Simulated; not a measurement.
# Bi2Se3 (Paraguanajuatite, R-3m): phonons and vibrational spectra, part 2 of 2

How does Bi2Se3 (Paraguanajuatite, R-3m) vibrate, and is this structure a minimum?

DFT PBEsol, scalar-relativistic, plane waves, PAW; PAW set soft_1.

So far. Step 3 (Tight relaxation): The largest force component left is 0.082 meV/Å and the pressure is 0.000 GPa, within the tolerances set. The cell now holds 28.15 Å³/atom. The relaxed cell has a = 4.131, c = 28.570 Å (conventional setting).

## Step 4: Linear response at the zone centre

The zone centre is the only wavevector solved here; it holds the modes that light can see, as far as symmetry allows. No field response is asked.

input.yaml reads:

```yaml
crystal:
  lattice:
    - [2.0656121564, 1.1925817345, 9.5232502466]
    - [-2.0656121564, 1.1925817345, 9.5232502466]
    - [0.0, -2.385163469, 9.5232502466]
  atoms:
    - { symbol: Bi, position: [0.4003283629, 0.4003283629, 0.4003283629] }
    - { symbol: Bi, position: [0.5996716371, 0.5996716371, 0.5996716371] }
    - { symbol: Se, position: [0.0, 0.0, 0.0] }
    - { symbol: Se, position: [0.2114900987, 0.2114900987, 0.2114900987] }
    - { symbol: Se, position: [0.7885099013, 0.7885099013, 0.7885099013] }
kpoints:
  mp_grid: { grid: [9, 9, 9] }
hamiltonian:
  xc: pbesol
  pseudopotentials: { kind: paw, paw: { folder: soft_1 }, xc_functional: pbe }
scf:
  occupations: { method: gaussian, width: 0.01 }
output:
  eigenvalues: true
phonons:
  method: dfpt
```

Launch:

```console
$ dft run input.yaml --threads 4 --pin off --max-ram 15360MiB --backend cpu --events-out ev --progress --plain --runs-dir out
```

Numbers of over 12 decimals in the logs are rounded to 6 here.

Output:

```text
[...]
Crystal: 5 atoms, lattice volume = 140.758 Å³
Basis set: ecut = 420 eV, 2731 PW (Γ), exchange–correlation on 144×144×144 points (8 copies of the dense FFT grid, shifted against one another)
Bands: 47, of which v1, the nominal top of the filled ones, is band 39 counted from 1 (38 counted from 0)
Symmetry: 12 space group operations
k-points: 205 of 729 (irreducible under 2 space group operations, time reversal used)
[...]
SCF iter   1: F=—  HF=-40764.176330 eV  |F-HF|=—  |Δ(HF+E_count)|=         —  Δρ=2.93e-2  dr2=5.46e0  ethr=3.10e-3  ⟨swp⟩=7.4  Hψ=38688  notcnv=0
[...]
SCF iter  13: F=-40763.476645 eV  HF=-40763.476645 eV  |F-HF|=2.18e-11  |Δ(HF+E_count)|=  2.91e-11  Δρ=4.95e-8  dr2=8.07e-12  ethr=1.00e-12  ⟨swp⟩=12.2  Hψ=47962  notcnv=0
SCF 1 converged in 13 iterations: F = -40763.476645 eV  dr2 = 8.07e-12
[...]
DFPT response loops at Γ: preconditioner auto → Resta (q_TF=auto, 2.473 Å⁻¹)  ε∞=22.6 (no band partly filled); β = 1.00, the filter's whole step (`scf.mixing.beta` (0.50) is not read by the response loops at its default; to damp them type it under 1.00, their step now; it binds the ground state too); Broyden in place of MSR1
SCF converged after 13 iterations
Free energy (F): -40763.476645 eV
[...]
Internal energy: -40763.476645 eV  (E = F + TS)
E sigma→0 (E₀):  -40763.476645 eV
Fermi energy:    8.935337 eV
[...]
--- Band table (eV; the first three rows and the last of 205) ---
  k-point 0: bands = [... 35 lower, 7.0188, 7.6418, 7.6418, 8.8764, 8.9943, 10.2034, 10.2034, 10.9576, ... 4 higher]
  k-point 1: bands = [... 35 lower, 7.4422, 7.4732, 7.7978, 8.2063, 9.8452, 10.5694, 10.6041, 11.0375, ... 4 higher]
  k-point 2: bands = [... 35 lower, 7.1692, 7.5759, 7.7233, 8.3151, 10.1013, 10.6746, 11.0101, 11.4322, ... 4 higher]
  k-point 204: bands = [... 35 lower, 6.8811, 7.7052, 8.0984, 8.5320, 9.6579, 10.1669, 10.5094, 11.2870, ... 4 higher]
--- Phonons (Γ-DFPT): 6 representative perturbations + reference, on 205 of 729 k-points (Σ response iterations 19) ---
  k mesh reduced under 2 symmetry operations, with k and −k counted as one. Each operation leaves every solved perturbation unchanged. A smaller set is not used because it would not reduce the number of displacements times k-points to solve
  ASR residual: 1.600e-4 → 0.000e0 eV/Å²; symmetrization residual: 7.121e-5 eV/Å²
  ASR residual per site (eV/Å²): 1.60e-4 1.60e-4 7.38e-5 1.16e-4 1.16e-4
  Γ frequencies (cm⁻¹): 0.00 0.00 0.00 41.76 41.76 70.48 84.47 84.47 133.00 133.00 137.20 137.20 143.02 163.64 175.91
  non-analytic LO–TO correction: not included (Born effective charges unavailable; polar crystals: no LO–TO splitting at Γ)
```

It took 4.4 min on 4 threads of Intel Xeon 6975P-C (Granite Rapids), shared host; peak memory 4.4 GiB; 17 min of CPU time.

The column dr2 measures how far the density is from self-consistency, as an energy; F and HF (Harris–Foulkes) agree once it is small.

This step gave:

- sum-rule residual before enforcement: 1.60e-4 eV/Å²
- point group: -3m
- highest optical mode at the zone centre (no LO-TO term): 175.9 cm⁻¹
- lowest optical zone-centre mode: 41.76 cm⁻¹

Without the LO-TO term. Patterns of degenerate modes are one choice out of their space. Modes at Γ, with each element's share of the kinetic energy:

| mode | frequency (cm⁻¹) | symmetry | Bi % | Se % |
| --- | --- | --- | --- | --- |
| 1 | 0.0 | acoustic | 64 | 36 |
| 2 | 0.0 | acoustic | 64 | 36 |
| 3 | 0.0 | acoustic | 64 | 36 |
| 4 | 41.8 | Eg | 83 | 17 |
| 5 | 41.8 | Eg | 83 | 17 |
| 6 | 70.5 | A1g | 67 | 33 |
| 7 | 84.5 | Eu | 33 | 67 |
| 8 | 84.5 | Eu | 33 | 67 |
| 9 | 133.0 | Eu | 3 | 97 |
| 10 | 133.0 | Eu | 3 | 97 |
| 11 | 137.2 | Eg | 17 | 83 |
| 12 | 137.2 | Eg | 17 | 83 |
| 13 | 143.0 | A2u | 11 | 89 |
| 14 | 163.6 | A2u | 25 | 75 |
| 15 | 175.9 | A1g | 33 | 67 |

Displacements in mode 5 (41.8 cm⁻¹), the largest set to 1:
```
Bi1 -0.27 -1.00  0.00
Bi2  0.27  1.00  0.00
Se3  0.00  0.00  0.00
Se4  0.20  0.74  0.00
Se5 -0.20 -0.74  0.00
```

Displacements in mode 15 (175.9 cm⁻¹), the largest set to 1:
```
Bi1  0.00  0.00 -0.43
Bi2  0.00  0.00  0.43
Se3  0.00  0.00  0.00
Se4  0.00  0.00 -1.00
Se5  0.00  0.00  1.00
```

Before it was imposed, the acoustic sum rule was missed by 1.6e-4 eV/Å². Small misses are needed for a sound result but don't prove that mesh and cutoff are converged. The lowest optical mode is real, 41.8 cm⁻¹.

## Step 5: Outcome

```
space group after relaxation (within 0.01 Å)            : R-3m
volume per atom                                         : 28.2 Å³
gap on the k-mesh                                       : 0.118 eV
highest optical mode at the zone centre (no LO-TO term) : 176 cm⁻¹
lowest optical zone-centre mode                         : 41.8 cm⁻¹
imaginary modes at Γ (the only wavevector solved)       : none
```

**Reading.** The structure is stable against zone-centre distortions, since no mode there is imaginary; other wavevectors were not solved, so zone-boundary instabilities are untested. Without the field, the optical modes at Γ span 42 to 176 cm⁻¹. No dispersion was computed. The highest mode in this list at Γ, 175.9 cm⁻¹, has its largest share on Se (67 % of the kinetic energy). Spin-orbit coupling is left out, which can matter for the heavy elements here. The PAW files were made for PBE and serve the other functionals too. These are harmonic frequencies at zero temperature: anharmonic shifts, linewidths and thermal expansion are left out.

Comparison with the measured values:

| quantity | measured | PBEsol, PAW; PAW set soft_1 |
| --- | --- | --- |
| lattice constant a (Å) | 4.14 | 4.131 (-0.2 %) |
| lattice constant c (Å) | 28.701 | 28.570 (-0.5 %) |
| band gap (least gap) (eV) | 0.35 | 0.12 (-0.23 eV) |
| Raman mode, 1Eg (lower Eg mode) (cm⁻¹) | 37 | 42 (+12.9 %) |
| Raman mode, 1A1g (lower A1g mode) (cm⁻¹) | 72 | 70 (-2.1 %) |
| Raman mode, 2Eg (upper Eg mode) (cm⁻¹) | 132 | 137 (+3.9 %) |
| Raman mode, 2A1g (upper A1g mode) (cm⁻¹) | 174 | 176 (+1.1 %) |
| infrared mode, Eu(1) bulk phonon (cm⁻¹) | 61 | 84 (+38.5 %) |
| infrared mode, Eu(2) bulk phonon (cm⁻¹) | 133 | 133 (+0.0 %) |

Measured values from arxiv:1701.06280 (2017), arxiv:1602.05854 (2016), pmc:10383381 (2023) and arxiv:1611.05926 (2016).

Verdict: Measured modes were matched to the nearest mode of that symmetry; at PBEsol, PAW; PAW set soft_1, 6 of them have a partner, and the computed frequencies miss them by 9.7 % on average (mean signed +9.0 %), which is a clear miss. The lattice constant a is off by -0.2 %: good agreement. The lattice constant c is off by -0.5 %: good agreement. The band gap is off by -0.23 eV. Spin-orbit coupling, left out here, can change the gap with such heavy elements. Zero-point and thermal motion shift the measured gap. The grades are ours: good and fair within 0.7 and 1.5 % for the lattice constant a, 0.8 and 2 % for the lattice constant c, 3 and 7 % for the Raman mode and 3 and 7 % for the infrared mode. Zero-point motion and thermal expansion (measured at up to 300 K) are not in the computed lattice constants, Raman mode and infrared mode.

[Logs are printed without paths, hosts, clocks, repeated set-up lines and the standing remarks that a program may print on its own settings, such as how far it seeks lower states.]

[Hosts, paths, dates, database ids (printed as entryN), source tags and the programs' standing remarks are cut or masked in the printed files.]
